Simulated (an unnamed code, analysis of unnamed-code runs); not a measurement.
# A hop of O in CaV2O6 (C2/m), charge +1

How high is the barrier when O changes place in CaV2O6 (C2/m)? The case: V_O hop (2.8 Å), charge +1, in a cell of 36 host atoms with 1 O taken out.

Main program and level: unnamed code; plane-wave PAW DFT, PBEsol; nudged elastic band between two relaxed defect structures at fixed charge in a uniform background.

Report form: the programs' logs are mostly left out.

In doubt: the saddle or end points were not verified (step 4), which bears on barriers.

## 1. The structure

The cell holds 35 atoms: 4 Ca, 8 V and 23 O. Its edges and angles: a = 8.027 Å, b = 11.336 Å, c = 11.018 Å, α = 42.1°, β = 91.6°, γ = 66.9°. It derives from CaV2O6 (space group C2/m). Nearest the centre at fractional (0.371, 0.292, 0.879): V6 at 1.18 Å, O13 at 1.42 Å, O18 at 2.36 Å, O22 at 2.44 Å, V7 at 2.82 Å, V9 at 2.88 Å, O26 at 2.89 Å, O16 at 2.92 Å. The cell carries charge +1.

The cell's shortest repeat is 7.2 Å.

## 2. Relaxation of the start point, charge +1

A barrier is counted from a minimum, so both ends are relaxed first. Small random displacements break the symmetry of the ideal sites, so that the defect can distort if it gains by it. The charge of +1 is set by the electron count, and a uniform background keeps the cell neutral. The cell holds an odd number of electrons, so the run is spin-polarised with the moment held at 1 μB.

Input file qp1_M1.start/input.yaml:

```yaml
crystal:
  lattice:
    - [-1.64344366, 3.61655485, 6.97519494]
    - [8.76195406, 0.0, 7.19285413]
    - [10.40539772, 3.61655485, 0.21765919]
  atoms:
    - { symbol: Ca, position: [0.0, 0.0, 0.0] }
    - { symbol: Ca, position: [0.0, 0.0, 0.5] }
    - { symbol: Ca, position: [0.5, 0.5, 0.0] }
    - { symbol: Ca, position: [0.5, 0.5, 0.5] }
    - { symbol: V, position: [0.2146427, 0.46012428, 0.2853573] }
    - { symbol: V, position: [0.2146427, 0.46012428, 0.7853573] }
    - { symbol: V, position: [0.7146427, 0.96012428, 0.2853573] }
    - { symbol: V, position: [0.7146427, 0.96012428, 0.7853573] }
[... 23 atom lines left out ...]
    - { symbol: O, position: [0.17967526, 0.0712971, 0.32032474] }
    - { symbol: O, position: [0.17967526, 0.0712971, 0.82032474] }
    - { symbol: O, position: [0.67967526, 0.5712971, 0.32032474] }
    - { symbol: O, position: [0.67967526, 0.5712971, 0.82032474] }
total_charge: 1
basis:
  ecutwfc: 420
  xc_grid: 2
hamiltonian:
  xc: pbesol
kpoints:
  mp_grid: { grid: [1, 1, 1] }
magnetization:
  spin_polarized: true
  initial_magnetization: 1
  spin_locking: { lock_magnetization: hard }
scf:
  occupations: { method: fixed }
  max_iter: 60
output:
  forces: true
relax:
  f_tol: 0.02
  max_steps: 70
  random_displacement: { amplitude: 0.03, seed: 3601 }
```

Command:

```sh
> dft run input.yaml --threads 4 --pin off --max-ram 7536MiB --backend cpu --events-out ev --progress --plain --runs-dir out
```

It took 51 s on 4 threads of Arm Neoverse V1, shared host; peak memory 0.94 GiB.

Step by step:

```tsv
step	energy less that of the first step (eV)	largest force component (eV/Å)
1	0.0000	2.4500
2	-0.7403	1.1727
3	-0.9228	0.2889
4	-1.0018	0.2159
5	-1.0240	0.1481
6	-1.0376	0.1947
7	-1.0542	0.0693
8	-1.0584	0.0315
9	-1.0590	0.0128
```

The atoms that moved most (Å, from the sites as typed, ahead of the random displacement, the mean shift of all atoms taken out):

```tsv
atom	dx	dy	dz	length
V6	0.295	0.000	-0.158	0.334
O18	0.299	0.000	-0.109	0.319
O13	-0.302	-0.059	-0.037	0.310
O16	-0.302	0.059	-0.037	0.310
Ca4	-0.206	0.000	0.137	0.248
O35	-0.019	-0.160	-0.119	0.200
O32	-0.019	0.160	-0.119	0.200
O34	0.041	0.000	0.192	0.197
```

Final coordinates:

```xyz
35
Lattice="-1.6434 3.6166 6.9752 8.7620 0.0000 7.1929 10.4054 3.6166 0.2177" Properties=species:S:1:pos:R:3 pbc="T T T"
Ca   -0.0952   -0.0011    0.0446
Ca    5.2964    1.7988    0.1336
Ca    3.6530    1.8156    7.1089
Ca    8.5579    3.6155    7.3330
V     6.6222    1.8138    4.8880
V    12.1477    3.6154    4.8233
V    10.1383    3.6152   11.9671
V    15.3841    5.4172   12.0809
V     2.1272    1.8401    2.2677
V     7.3472    3.6155    2.4648
V     5.6752    3.6155    9.4678
V    10.8893    5.3909    9.4604
O     1.4084    1.7482    4.2333
O     6.9207    3.6155    4.4199
O     5.2331    3.6155   11.4059
O    10.1704    5.4829   11.4263
O     7.0329    1.8086    2.9318
O    12.5577    3.6154    2.9283
O    10.6923    3.6154   10.0738
O    15.7946    5.4224   10.1245
O     7.5934    1.8233    6.2686
O    13.0042    3.6156    6.2380
O     2.4905    3.6154    6.0107
O     7.5933    5.4076    6.2686
O     5.0577    1.8308    5.3084
O     8.6367    3.6157   12.5727
O    13.8195    5.4001   12.5010
O     9.8562    1.8521    8.1513
O    15.2054    3.6154    8.2440
O     4.7642    3.6156    8.0543
O     9.8563    5.3787    8.1512
O     3.6458    1.9671    1.7199
O     8.9323    3.6156    2.0979
O     7.2647    3.6154    9.1152
O    12.4079    5.2637    8.9128
```

Neighbours of O13 at the end:

```tsv
atom	distance (Å)
V6	1.819
V7	1.944
V9	2.095
O19	2.364
O18	2.436
O26	2.675
O22	2.769
O23	2.796
```

Numbers from this step:

```yaml
free_energy: -43195.8592 eV
total_moment: 1 μB
integral_of_the_absolute_spin_density: 1.191 μB
spin_contamination: 0.006868
largest_move_from_the_ideal_geometry_of_this_structure_a_common_shift_of_the_far_atoms_taken_out: 0.3571 Å
```

The relaxation gained 1.059 eV and ended with a largest force component of 0.013 eV/Å.

## 3. Relaxation of the end point, charge +1

The end point is relaxed in the same cell and settings, so that the two energies compare.

Input file qp1_M1.end/input.yaml:

```yaml
crystal:
  lattice:
    - [-1.64344366, 3.61655485, 6.97519494]
    - [8.76195406, 0.0, 7.19285413]
    - [10.40539772, 3.61655485, 0.21765919]
  atoms:
    - { symbol: Ca, position: [0.0, 0.0, 0.0] }
    - { symbol: Ca, position: [0.0, 0.0, 0.5] }
[... 1 atom line left out ...]
    - { symbol: Ca, position: [0.5, 0.5, 0.5] }
[... 1 atom line left out ...]
    - { symbol: V, position: [0.2146427, 0.46012428, 0.7853573] }
    - { symbol: V, position: [0.7146427, 0.96012428, 0.2853573] }
[... 1 atom line left out ...]
    - { symbol: V, position: [0.2853573, 0.03987572, 0.2146427] }
[... 3 atom lines left out ...]
    - { symbol: O, position: [0.319891, 0.403075, -0.319891] }
[... 2 atom lines left out ...]
    - { symbol: O, position: [0.92206349, 0.68158975, 0.57793651] }
[... 1 atom line left out ...]
    - { symbol: O, position: [0.07793651, 0.31841025, 0.92206349] }
    - { symbol: O, position: [0.57793651, 0.81841025, 0.42206349] }
[... 2 atom lines left out ...]
    - { symbol: O, position: [0.24649434, 0.61793274, 0.75350566] }
    - { symbol: O, position: [0.74649434, 0.11793274, 0.25350566] }
[... 2 atom lines left out ...]
    - { symbol: O, position: [0.82032474, 0.9287029, 0.17967526] }
[... 4 atom lines left out ...]
    - { symbol: O, position: [0.75350566, 0.38206726, 0.74649434] }
[... 3 atom lines left out ...]
    - { symbol: O, position: [0.67967526, 0.5712971, 0.82032474] }
total_charge: 1
basis:
  ecutwfc: 420
  xc_grid: 2
hamiltonian:
  xc: pbesol
kpoints:
  mp_grid: { grid: [1, 1, 1] }
magnetization:
  spin_polarized: true
  initial_magnetization: 1
  spin_locking: { lock_magnetization: hard }
scf:
  occupations: { method: fixed }
  max_iter: 60
output:
  forces: true
relax:
  f_tol: 0.02
  max_steps: 70
  random_displacement: { amplitude: 0.03, seed: 3601 }
```

Elapsed: 57 s, on 4 threads; peak memory 0.95 GiB.

Relaxation path:

```tsv
step	energy less that of the first step (eV)	largest force component (eV/Å)
1	0.0000	5.5846
2	-1.5611	3.1587
3	-1.9505	1.7467
4	-2.0226	0.2456
5	-2.0451	0.1141
6	-2.0393	0.1688
7	-2.0495	0.0638
8	-2.0524	0.0208
9	-2.0527	0.0119
```

Relaxation step 6 was tried and not accepted.

The atoms that moved most (Å, from the sites as typed, ahead of the random displacement, the mean shift of all atoms taken out):

```tsv
atom	dx	dy	dz	length
O13	0.235	0.317	0.210	0.447
O26	0.016	-0.320	0.022	0.321
O16	-0.210	-0.001	0.100	0.232
O23	0.071	-0.183	-0.099	0.220
O22	0.070	0.182	-0.098	0.218
O31	-0.097	0.002	0.182	0.206
O27	-0.097	0.000	-0.169	0.194
O18	0.058	0.116	0.137	0.189
```

Neighbours of O13 at the end:

```tsv
atom	distance (Å)
V6	1.620
Ca4	2.353
O22	2.708
O16	2.802
O26	2.979
O18	3.065
O31	3.271
O24	3.273
```

This step gave:

* free energy: -43195.2495 eV
* total moment: 1 μB
* integral of the absolute spin density: 1.194 μB
* spin contamination: 0.004631
* largest move from the ideal geometry of this structure, a common shift of the far atoms taken out: 0.4691 Å

The relaxation gained 2.053 eV and ended with a largest force component of 0.012 eV/Å. The end lies 0.610 eV above the start.

## 4. Nudged elastic band, charge +1

5 movable images are laid between the ends on a pair-potential path, which keeps atoms from colliding in the first guess. Each image feels the true force across the path and a spring force along it. The highest image is set to climb to the top of the path.

This step: plane-wave PAW DFT, PBEsol; nudged elastic band between two relaxed defect structures at fixed charge in a uniform background.

Input file qp1_M1.neb/input.yaml:

```yaml
crystal:
  lattice:
    - [-1.64344366, 3.61655485, 6.97519494]
    - [8.76195406, 0.0, 7.19285413]
    - [10.40539772, 3.61655485, 0.21765919]
  atoms:
    - { symbol: Ca, position: [0.00722155, -0.00057698, -0.00751824] }
    - { symbol: Ca, position: [-0.00444552, 0.00769677, 0.50182015] }
    - { symbol: Ca, position: [0.49788623, 0.50538919, 0.00413636] }
    - { symbol: Ca, position: [0.51833148, 0.50227643, 0.48136418] }
    - { symbol: V, position: [0.21783496, 0.459734, 0.283704] }
    - { symbol: V, position: [0.19056038, 0.46128653, 0.80910861] }
    - { symbol: V, position: [0.7187159, 0.95828027, 0.28091797] }
    - { symbol: V, position: [0.71600859, 0.96156163, 0.78186849] }
    - { symbol: V, position: [0.28571551, 0.0314452, 0.22308358] }
    - { symbol: V, position: [0.28562646, 0.04408177, 0.7140886] }
    - { symbol: V, position: [0.78869882, 0.54505432, 0.21101095] }
    - { symbol: V, position: [0.77660915, 0.54053765, 0.71399648] }
    - { symbol: O, position: [0.4265262, 0.17320787, 0.05686528] }
    - { symbol: O, position: [0.42408975, 0.18581053, 0.57562104] }
    - { symbol: O, position: [0.92690637, 0.68466076, 0.07279482] }
    - { symbol: O, position: [0.94285665, 0.65689138, 0.57319514] }
    - { symbol: O, position: [0.07936865, 0.31789896, 0.42073112] }
    - { symbol: O, position: [0.05652097, 0.32375943, 0.94314951] }
    - { symbol: O, position: [0.57770512, 0.8275399, 0.42197887] }
    - { symbol: O, position: [0.57898386, 0.81826945, 0.92033688] }
    - { symbol: O, position: [0.25418008, 0.61744765, 0.24997767] }
    - { symbol: O, position: [0.23334371, 0.61778086, 0.76640448] }
    - { symbol: O, position: [0.73807376, 0.11199605, 0.26161429] }
    - { symbol: O, position: [0.7497335, 0.12190139, 0.74551012] }
    - { symbol: O, position: [0.32258009, 0.41962829, 0.18365973] }
    - { symbol: O, position: [0.82919531, 0.93867832, 0.17056343] }
    - { symbol: O, position: [0.81604331, 0.92613853, 0.67713032] }
    - { symbol: O, position: [0.25967273, 0.87379678, 0.25244486] }
    - { symbol: O, position: [0.24526328, 0.88547373, 0.75441523] }
    - { symbol: O, position: [0.74873363, 0.38609779, 0.25099687] }
    - { symbol: O, position: [0.74722495, 0.38622865, 0.74001966] }
    - { symbol: O, position: [0.19548769, 0.03899587, 0.34841621] }
    - { symbol: O, position: [0.18543776, 0.08719823, 0.81429305] }
    - { symbol: O, position: [0.68913491, 0.5895758, 0.31055257] }
    - { symbol: O, position: [0.65126348, 0.58322959, 0.80419233] }
total_charge: 1
basis:
  ecutwfc: 420
  xc_grid: 2
hamiltonian:
  xc: pbesol
kpoints:
  mp_grid: { grid: [1, 1, 1] }
magnetization:
  spin_polarized: true
  initial_magnetization: 1
  spin_locking: { lock_magnetization: hard }
scf:
  occupations: { method: fixed }
  max_iter: 60
output:
  forces: true
neb:
  images: 5
  f_tol: 0.05
  climbing: true
  initial_path: idpp
  max_iterations: 45
  order_check: false
  final_atoms:
    - { symbol: Ca, position: [0.00126481, -0.00116075, -0.00755483] }
    - { symbol: Ca, position: [-0.00617158, -0.00307449, 0.50691345] }
[... 3 atom lines left out ...]
    - { symbol: V, position: [0.21965696, 0.46473257, 0.78004429] }
    - { symbol: V, position: [0.72016817, 0.96414498, 0.28071535] }
[... 1 atom line left out ...]
    - { symbol: V, position: [0.28163446, 0.0361037, 0.21967569] }
[... 3 atom lines left out ...]
    - { symbol: O, position: [0.36811873, 0.39119194, -0.2795969] }
[... 2 atom lines left out ...]
    - { symbol: O, position: [0.94172907, 0.68387282, 0.55904655] }
[... 1 atom line left out ...]
    - { symbol: O, position: [0.10275171, 0.32002964, 0.9302962] }
    - { symbol: O, position: [0.57081572, 0.85147538, 0.3989174] }
[... 2 atom lines left out ...]
    - { symbol: O, position: [0.26567462, 0.59159152, 0.78548054] }
    - { symbol: O, position: [0.71515912, 0.1420275, 0.23520247] }
[... 2 atom lines left out ...]
    - { symbol: O, position: [0.7799815, 0.97925301, 0.13238507] }
[... 4 atom lines left out ...]
    - { symbol: O, position: [0.77285576, 0.39608432, 0.7285423] }
[... 1 atom line left out ...]
    - { symbol: O, position: [0.18718453, 0.073849, 0.82339196] }
[... 1 atom line left out ...]
    - { symbol: O, position: [0.69069205, 0.57393968, 0.81092389] }
```

Run time: 18 min. Hardware: 4 threads; peak memory 3 GiB; 46 min of CPU time.

The path, image by image:

```tsv
image	path (Å)	energy (eV)	O13: x, y, z (Å)
0	0.000	0.0000	1.408, 1.748, 4.233
1	0.489	0.0605	1.196, 1.698, 4.295
2	0.977	0.3104	0.984, 1.570, 4.499
3	1.466	0.5887	0.755, 1.307, 4.724
4	1.955	0.7066	0.494, 1.006, 4.926
5	2.818	0.5500	0.097, 0.559, 5.230
6	3.682	0.6097	-0.087, 0.320, 5.321
```

Read from the output:

```yaml
free_energy: -43195.1526 eV
total_moment: 1 μB
integral_of_the_absolute_spin_density: 1.178 μB
spin_contamination: 0.004425
barrier_forward: 0.7066 eV
barrier_backward: 0.09688 eV
end_less_start: 0.6097 eV
hop_length: 2.336 Å
```

Track of the atom that was set to move:

```tsv
image	x (Å)	y (Å)	z (Å)	nearest neighbour	distance (Å)
0	1.408	1.748	4.233	V	1.819
1	1.196	1.698	4.295	V	1.761
2	0.984	1.57	4.499	V	1.72
3	0.755	1.307	4.724	V	1.659
4	0.494	1.006	4.926	V	1.623
5	0.097	0.559	5.23	V	1.625
6	-0.087	0.32	5.321	V	1.62
```

The band met its tolerance of 0.05 eV/Å after 16 iterations, with image 4 on top (the start counts as 0). O13, which moves farthest between the ends, has 2 V at 1.82 to 1.94 Å nearest at the start and 1 V at 1.62 Å at the top. An image after the top lies under the end, so a lower structure than the end lies on the path.

(Continued in part 2 of 2.)

[Logs are printed without paths, hosts, clocks, repeated set-up lines and the standing remarks that a program may print on its own settings, such as how far it seeks lower states.]

[Hosts, paths, dates, database ids (printed as entryN), source tags and the programs' standing remarks are cut or masked in the printed files.]
